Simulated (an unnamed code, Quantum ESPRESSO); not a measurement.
# KCl (Pm-3m): from the cell to the phonon bands, part 4 of 4

How does KCl (Pm-3m) vibrate, and is this structure a minimum?

Quantum ESPRESSO 7.5; DFT LDA, scalar-relativistic, plane waves, PseudoDojo norm-conserving pseudopotentials.

So far. Step 9 (Zone-centre analysis): The rule moves no optical mode by more than 0.1 cm⁻¹. Step 12 (Modes along a direction of q (1 0 0)): The field moves one mode, from 136 to 214 cm⁻¹; the others stay.

### 14. Cross-check with the unnamed code

A second program on the same cell, potentials, cutoff and meshes tests the implementation of the phonon response, not its convergence. Its field response is summed in its own way. Its k mesh is centred on Γ.

This step: DFT LDA, scalar-relativistic, plane waves, PseudoDojo norm-conserving pseudopotentials (unnamed code).

The input, input.yaml:

```yaml
crystal:
  lattice:
    - [3.635377863, 0.0, 0.0]
    - [0.0, 3.635377863, 0.0]
    - [0.0, 0.0, 3.635377863]
  atoms:
    - { symbol: K, position: [0.0, 0.0, 0.0] }
    - { symbol: Cl, position: [0.5, 0.5, 0.5] }
kpoints:
  mp_grid: { grid: [6, 6, 6] }
hamiltonian:
  xc: lda
  pseudopotentials: { kind: nc, accuracy: standard }
scf:
  occupations: { method: fixed }
output:
  eigenvalues: true
basis:
  ecutwfc: 979.61
phonons:
  method: dfpt
  dielectric: true
  rigid_motions: translations
  qmesh: [2, 2, 2]
  temperatures: { t_max: 1000, t_step: 50 }
  qpath:
    path:
      - [[0.0, 0.0, 0.0], [0.0, 0.5, 0.0], [0.5, 0.5, 0.0], [0.0, 0.0, 0.0], [0.5, 0.5, 0.5], [0.0, 0.5, 0.0]]
      - [[0.5, 0.5, 0.5], [0.5, 0.5, 0.0]]
    npoints: 12
```

The run is started by

```
$ dft run input.yaml --threads 2 --pin off --max-ram 4096MiB --backend cpu --events-out ev --progress --plain --runs-dir out
```

The log of the run:

```text
Engine: dft, x86_64-unknown-linux-gnu
Pseudopotentials: kind: nc
Pseudopotential: K, nc, valence charge 9, recommended cutoff 979.609905 eV (normal), K.nc.paw (PseudoDojo's, or run here from an input of PseudoDojo's; its table is named by hamiltonian.pseudopotentials.accuracy)
Pseudopotential: Cl, nc, valence charge 7, recommended cutoff 761.918815 eV (normal), Cl.nc.paw (PseudoDojo's, or run here from an input of PseudoDojo's; its table is named by hamiltonian.pseudopotentials.accuracy)
Functional definition: SPW92
  exchange = slater_x
  correlation = pw_c
Crystal: 2 atoms, lattice volume = 48.045 Å³
Basis set: ecut = 979.61 eV, 3407 PW (Γ), exchange–correlation on 80×80×80 points (8 copies of the dense FFT grid, shifted against one another)
Bands: 12, of which v1, the nominal top of the filled ones, is band 8 counted from 1 (7 counted from 0)
Symmetry: 48 space group operations
k-points: 40 of 216 (irreducible under 8 space group operations, time reversal used)
Non-local potential: K, projectors of the file, l = 0: 2, l = 1: 2, l = 2: 2
Non-local potential: Cl, projectors of the file, l = 0: 2, l = 1: 2, l = 2: 2
Initial density: superposition of atomic densities (chi_scale 0.1, normalization cell, long waves kept (reshape's long-wave potential 0.00 eV rms))
Initial wavefunctions: pseudopotential atomic-orbital guess
Functional: x = slater, c = lda
SCF iter   1: F=—  HF=-1265.266238 eV  |F-HF|=—  |Δ(HF+E_count)|=         —  Δρ=5.40e-2  dr2=2.19e0  ethr=3.10e-3  ⟨swp⟩=6.7  Hψ=3116  notcnv=0  defer=63
preconditioner: auto → none  [insulator: Δε(μ)=3.746 eV  Ē_g=15.015 eV  n_scr=6 (ndim 8)  ℏωp=20.0 eV  f_vac=0.000  ε∞_Penn≈2.8]
SCF iter   2: F=—  HF=-1264.394455 eV  |F-HF|=—  |Δ(HF+E_count)|=   8.72e-1  Δρ=1.40e-2  dr2=1.10e-1  ethr=3.10e-3  ⟨swp⟩=4.0  Hψ=1540  notcnv=0  defer=46
SCF iter   3: F=—  HF=-1264.361193 eV  |F-HF|=—  |Δ(HF+E_count)|=   3.33e-2  Δρ=4.81e-3  dr2=8.78e-3  ethr=6.90e-4  ⟨swp⟩=2.3  Hψ=714  notcnv=0  defer=74
SCF iter   4: F=—  HF=-1264.359978 eV  |F-HF|=—  |Δ(HF+E_count)|=   1.21e-3  Δρ=1.18e-3  dr2=3.80e-4  ethr=5.49e-5  ⟨swp⟩=4.0  Hψ=913  notcnv=0  defer=74
SCF iter   5: F=—  HF=-1264.360021 eV  |F-HF|=—  |Δ(HF+E_count)|=   4.27e-5  Δρ=8.28e-5  dr2=4.56e-6  ethr=2.38e-6  ⟨swp⟩=2.6  Hψ=736  notcnv=0  defer=74
SCF iter   6: F=—  HF=-1264.360019 eV  |F-HF|=—  |Δ(HF+E_count)|=   2.21e-6  Δρ=2.35e-5  dr2=3.39e-7  ethr=2.85e-8  ⟨swp⟩=2.5  Hψ=814  notcnv=0  defer=51
SCF iter   7: F=—  HF=-1264.360020 eV  |F-HF|=—  |Δ(HF+E_count)|=   8.42e-7  Δρ=4.33e-6  dr2=1.09e-8  ethr=2.12e-9  ⟨swp⟩=2.0  Hψ=617  notcnv=0  defer=28
SCF iter   8: F=—  HF=-1264.360020 eV  |F-HF|=—  |Δ(HF+E_count)|=   3.42e-9  Δρ=6.71e-7  dr2=2.12e-10  ethr=6.83e-11  ⟨swp⟩=2.5  Hψ=705  notcnv=0  defer=28
SCF iter   9: F=-1264.360020 eV  HF=-1264.360020 eV  |F-HF|=1.14e-12  |Δ(HF+E_count)|=  4.59e-11  Δρ=7.20e-8  dr2=1.56e-12  ethr=1.00e-12  ⟨swp⟩=12.7  Hψ=4456  notcnv=0
SCF 1 converged in 9 iterations: F = -1264.360020 eV  dr2 = 1.56e-12
DFPT response loops at Γ: preconditioner auto → none (the input reference at scf.mixing.eps_inf says where Resta's filter doesn't serve); β = 0.50; Broyden in place of MSR1
── the response to a field inside a basis, on 6×6×6 k-points: an SCF that follows is theirs, and a resumed run solves both again ──
Bands: 9, of which v1, the nominal top of the filled ones, is band 8 counted from 1 (7 counted from 0)
k-points: 10 of 216
Initial density: handed on by an earlier stage of this run
Initial wavefunctions: pseudopotential atomic-orbital guess (no wavefunctions were taken with the density)
Eigensolver: Dense (10 Hₖ)
SCF iter   1: F=—  HF=-1264.358961 eV  |F-HF|=—  |Δ(HF+E_count)|=         —  Δρ=6.76e-5  dr2=2.75e-7  ethr=1.00e-1
preconditioner: auto → none  [insulator: Δε(μ)=5.887 eV  Ē_g=14.168 eV  n_scr=6 (ndim 8)  ℏωp=20.0 eV  f_vac=0.000  ε∞_Penn≈3.0]
SCF iter   2: F=-1264.358962 eV  HF=-1264.358962 eV  |F-HF|=7.40e-8  |Δ(HF+E_count)|=   1.89e-7  Δρ=3.38e-5  dr2=4.45e-8  ethr=1.72e-9
SCF 1 converged in 2 iterations: F = -1264.358962 eV  dr2 = 4.45e-8
DFPT response loops at Γ: mixed as the last ones told, above
NSCF: frozen V_eff on 20 k-points
NSCF: frozen V_eff on 128 k-points
DFPT response loops at q = (0, 0, -0.5) (fractional): preconditioner auto → Resta (q_TF=auto, 2.271 Å⁻¹)  ε∞=3.4 (no band partly filled); β = 1.00, the filter's whole step (`scf.mixing.beta` (0.50) is not read by the response loops at its default; to damp them type it under 1.00, their step now; it binds the ground state too); Broyden in place of MSR1
NSCF: frozen V_eff on 128 k-points
DFPT response loops at q = (0, -0.5, -0.5) (fractional): preconditioner auto → none (the input reference at scf.mixing.eps_inf says where Resta's filter doesn't serve); β = 0.50; Broyden in place of MSR1
NSCF: frozen V_eff on 80 k-points
DFPT response loops at q = (-0.5, -0.5, -0.5) (fractional): mixed as the last ones told, above
SCF converged after 9 iterations
Free energy (F): -1264.360020 eV
Harris-Foulkes:  -1264.360020 eV  (|F-HF|=1.14e-12)
Internal energy: -1264.360020 eV  (E = F + TS)
E sigma→0 (E₀):  -1264.360020 eV
Fermi energy:    3.364454 eV
--- Per-component energies (eV) ---
  E_band       = -99.532378
  E_kinetic    = 432.629619
  E_local      = -863.721381  (includes V_loc(G=0)·N_el)
  E_nonlocal   = 178.345545
  E_hartree    = 211.228616
  E_xc         = -292.225689
  E_vxc        = -269.243423  (∫ρ·V_xc dr)
  E_ewald      = -930.616730
  E_smearing   = -0.000000  (= −TS)
  E_closure    = -0.000000  (closes the sum)
  Σ components = -1264.360020   (vs F -1264.360020, Δ=0.00e0)
--- Band table (eV; the first three rows and the last of 40) ---
  k-point 0: bands = [... 4 lower, -7.6755, 3.1261, 3.1261, 3.1261, 8.4896, 9.3912, 9.3912, 14.1751]
  k-point 1: bands = [... 4 lower, -7.6353, 2.4694, 3.1090, 3.1090, 9.1882, 9.6504, 10.1422, 14.0822]
  k-point 2: bands = [... 4 lower, -7.5342, 1.4589, 3.0723, 3.0723, 10.3696, 10.5594, 11.6291, 14.0589]
  k-point 39: bands = [... 4 lower, -7.9615, 1.5517, 1.5517, 1.5517, 12.3032, 12.3032, 12.3032, 13.7471]
--- Phonons (Γ-DFPT): 2 representative perturbations + reference, on 40 of 216 k-points (Σ response iterations 6) ---
  k mesh reduced under 8 symmetry operations, with k and −k counted as one. Each operation leaves every solved perturbation unchanged. A smaller set is not considered because the run solves the response to a homogeneous field
  ASR residual: 1.846e-4 → 0.000e0 eV/Å²; symmetrization residual: 1.423e-6 eV/Å²
  ASR residual per site (eV/Å²): 1.85e-4 1.01e-4
  Γ frequencies (cm⁻¹): 0.00 0.00 0.00 136.26 136.26 136.26
  ε∞ (high-frequency dielectric tensor):
        2.827597    -0.000000     0.000000
       -0.000000     2.827597    -0.000000
        0.000000    -0.000000     2.827597
  ε⁰ (static dielectric tensor: ions relaxed, cell fixed):
        6.984020    -0.000000     0.000000
       -0.000000     6.984020     0.000000
        0.000000     0.000000     6.984020
  ε⁰ − ε∞ (ionic part):
        4.156423    -0.000000     0.000000
       -0.000000     4.156423     0.000000
        0.000000     0.000000     4.156423
  softest optical mode at Γ: 136.26 cm⁻¹; the repairs (sum rule, projections) moved no ω² at Γ by more than (1.16 cm⁻¹)²
  Born effective charges Z* (e; rows j = field, columns β = displacement):
    site 0:
         1.18362    0.00000    0.00000
        -0.00000    1.18362    0.00000
         0.00000    0.00000    1.18362
    site 1:
        -1.18362   -0.00000    0.00000
         0.00000   -1.18362    0.00000
         0.00000    0.00000   -1.18362
  Z* charge neutrality: 2.927e-3 e pre-enforcement
  solved inside a basis spanned on kpoints, on 6×6×6 k-points, its susceptibility summed on 10×10×10: ε∞ is read to err by 6.4e-3, Z* by 1.2e-2 e (field_mesh: kpoints solves on kpoints); Z* is corrected for what the basis lacks
  optical modes at Γ without the LO–TO term, one row a degenerate level:
      ω (cm⁻¹)  modes    IR ((D/Å)²/amu)
        136.26      3             5.2152
  optical modes at Γ + LO–TO along q̂ = [1.0000, 0.0000, 0.0000]:
      ω (cm⁻¹)  modes    IR ((D/Å)²/amu)
        136.26      2             3.4768
        214.15      1             1.7384
  optical modes at Γ + LO–TO along q̂ = [0.0000, 1.0000, 0.0000]:
      ω (cm⁻¹)  modes    IR ((D/Å)²/amu)
        136.26      2             3.4768
        214.15      1             1.7384
  optical modes at Γ + LO–TO along q̂ = [0.0000, 0.0000, 1.0000]:
      ω (cm⁻¹)  modes    IR ((D/Å)²/amu)
        136.26      2             3.4768
        214.15      1             1.7384
--- Phonons (arbitrary-q DFPT): 4 irreducible q on the 2×2×2 mesh ---
  q = [0.0000, 0.0000, 0.0000] (star 1, of the zone-centre solve; hermiticity 2.24e-6, symmetrization 7.22e-15): -0.00 -0.00 0.00 136.26 136.26 136.26
  q = [0.0000, 0.0000, -0.5000] (star 3, 4 solved perturbations in 208 linear systems a pass and spin channel, the states on 64 of 216 k-point pairs; hermiticity 1.35e-13, symmetrization 5.19e-14): 87.10 87.10 96.48 96.48 171.91 177.78
  q = [0.0000, -0.5000, -0.5000] (star 3, 4 solved perturbations in 208 linear systems a pass and spin channel, the states on 64 of 216 k-point pairs; hermiticity 4.63e-7, symmetrization 2.20e-13): 80.24 85.06 116.23 116.23 169.31 169.31
  q = [-0.5000, -0.5000, -0.5000] (star 1, 2 solved perturbations on 40 of 216 k-point pairs; hermiticity 6.46e-14, symmetrization 9.97e-13): 128.51 128.51 128.51 153.24 153.24 153.24
  sum rule: each row above includes the acoustic sum rule's correction from the zone centre's row sums; it moved no ω² by more than (1.13 cm⁻¹)²
  mesh force constants: q→R imaginary residual 1.26e-17; ASR residual 1.846e-4 → 0.000e0 eV/Å²; symmetrization residual 2.220e-15 eV/Å²
  interpolated dispersion: 75 rows × 6 modes
  density of states and harmonic sums: on the 18×18×18 q-mesh, interpolated from the force constants of a 2×2×2 supercell (with the dipole–dipole term)
  largest difference from the sums on the solved wave vectors: F 7.01e-2 eV, S 1.02e-4 and C_V 3.22e-5 eV/K
  zero-point energy: 0.045635 eV/cell   skipped modes (ω ≤ 0): 3   left out of the sums: 8.57e-5 of the cell's modes: C_V's classical limit lies that fraction below 3 k_B per atom; for a crystal, a wire or a layer, F and S can be off by more, and a phonons.interpolated_qmesh denser along its periods is the remedy for the sampling
```

Elapsed: 50 s, on 2 threads of Intel Xeon Platinum 8488C (Sapphire Rapids), shared host; peak memory 0.66 GiB.

Numbers from this step:

- sum-rule residual before enforcement: 1.85e-4 eV/Å²
- miss of the charge sum rule: 0.002927 e
- estimated error of the dielectric tensor: 0.006386
- estimated error of the Born charges: 0.01156 e
- mean frequency: 122.7 cm⁻¹
- Debye temperature (second moment): 237 K
- logarithmic mean frequency: 116.9 cm⁻¹
- mean high-frequency dielectric constant: 2.828
- largest Born charge in size (third of the trace): 1.184 e
- mean static dielectric constant: 6.984
- highest mode moved by the LO-TO term: 214.2 cm⁻¹
- zero-point energy per atom: 22.82 meV
- vibrational entropy at 300 K: 39.77 J/(mol atoms K)

Transverse modes. Infrared lines, with heights relative to the strongest:

```
position (cm⁻¹)  label  IR intensity ((D/Å)²/amu), degenerate modes summed, relative
            136    T1u                                                           100
```

### 15. Side by side: QE PseudoDojo and the unnamed code, PseudoDojo

Numbers from this step:

- root-mean-square difference: 0.01 cm⁻¹
- largest difference: 0.03 cm⁻¹
- root-mean-square difference on the path: 0 cm⁻¹
- largest difference on the path: 0.2 cm⁻¹

The two runs side by side. Further quantities:

```
                                                                               quantity  QE PseudoDojo  unnamed, PseudoDojo
                                                                                mean ε∞          2.835               2.828
largest Born charge in size (e; the first before, the second after the charge sum rule)          1.189               1.184
```

The interpolated bands of the two lie on top of each other.

At the solved wavevectors the largest difference (acoustic modes at Γ apart) is 0.02 % of the highest mode.

### 16. What came out

- space group after relaxation: Pm-3m
- volume per atom: 24.0 Å³
- gap on the k-mesh: 5.13 eV
- highest optical zone-centre mode (no LO-TO term): 136.3 cm⁻¹
- highest mode moved by the LO-TO term: 214.3 cm⁻¹
- mean high-frequency dielectric constant: 2.84
- largest Born charge in size (third of the trace): 1.19 e
- mean static dielectric constant: 7.01
- q mesh: 2×2×2
- lowest mode on the q mesh (acoustic ones at the zone centre apart): 80.2 cm⁻¹
- zero-point energy per atom: 22.8 meV
- heat capacity at 300 K: 24.2 J/(mol atoms K)
- vibrational entropy at 300 K: 39.7 J/(mol atoms K)
- imaginary modes on the q mesh: none
- largest difference from the unnamed code, PseudoDojo: 0.03 cm⁻¹

What this shows: KCl (Pm-3m) is dynamically stable on the 2×2×2 mesh; its spectrum reaches 214 cm⁻¹. At the LDA level the optical modes of KCl (Pm-3m) at the zone centre (no LO-TO term) lie at 136 cm⁻¹. Along the directions run, the highest mode that the macroscopic field moves lies at 214 cm⁻¹. Lattice motion raises the mean dielectric constant from 2.835 to 7.014. The Born charge of Cl is -1.189 e against a formal charge of -1, somewhat above it. The Lyddane-Sachs-Teller relation holds: (ωLO/ωTO)² is 2.47 and ε₀/ε∞ is 2.47. QE PseudoDojo and the unnamed code, PseudoDojo agree to 0.03 cm⁻¹ (0.02 % of the highest mode compared) on all solved modes but the acoustic ones at Γ, without the LO-TO term. These are harmonic frequencies at zero temperature: anharmonic shifts and linewidths and thermal expansion are left out. The q mesh stands for a supercell only 7.3 Å across, so branches between the solved wavevectors are rough. The structure comes from a database and need not be the phase that is stable at ambient conditions.

[Host names and launcher messages were left out of these logs when they were recorded.]

[Logs are printed without paths, hosts, clocks, repeated set-up lines and the standing remarks that a program may print on its own settings, such as how far it seeks lower states.]

[Hosts, paths, dates, database ids (printed as entryN), source tags and the programs' standing remarks are cut or masked in the printed files.]
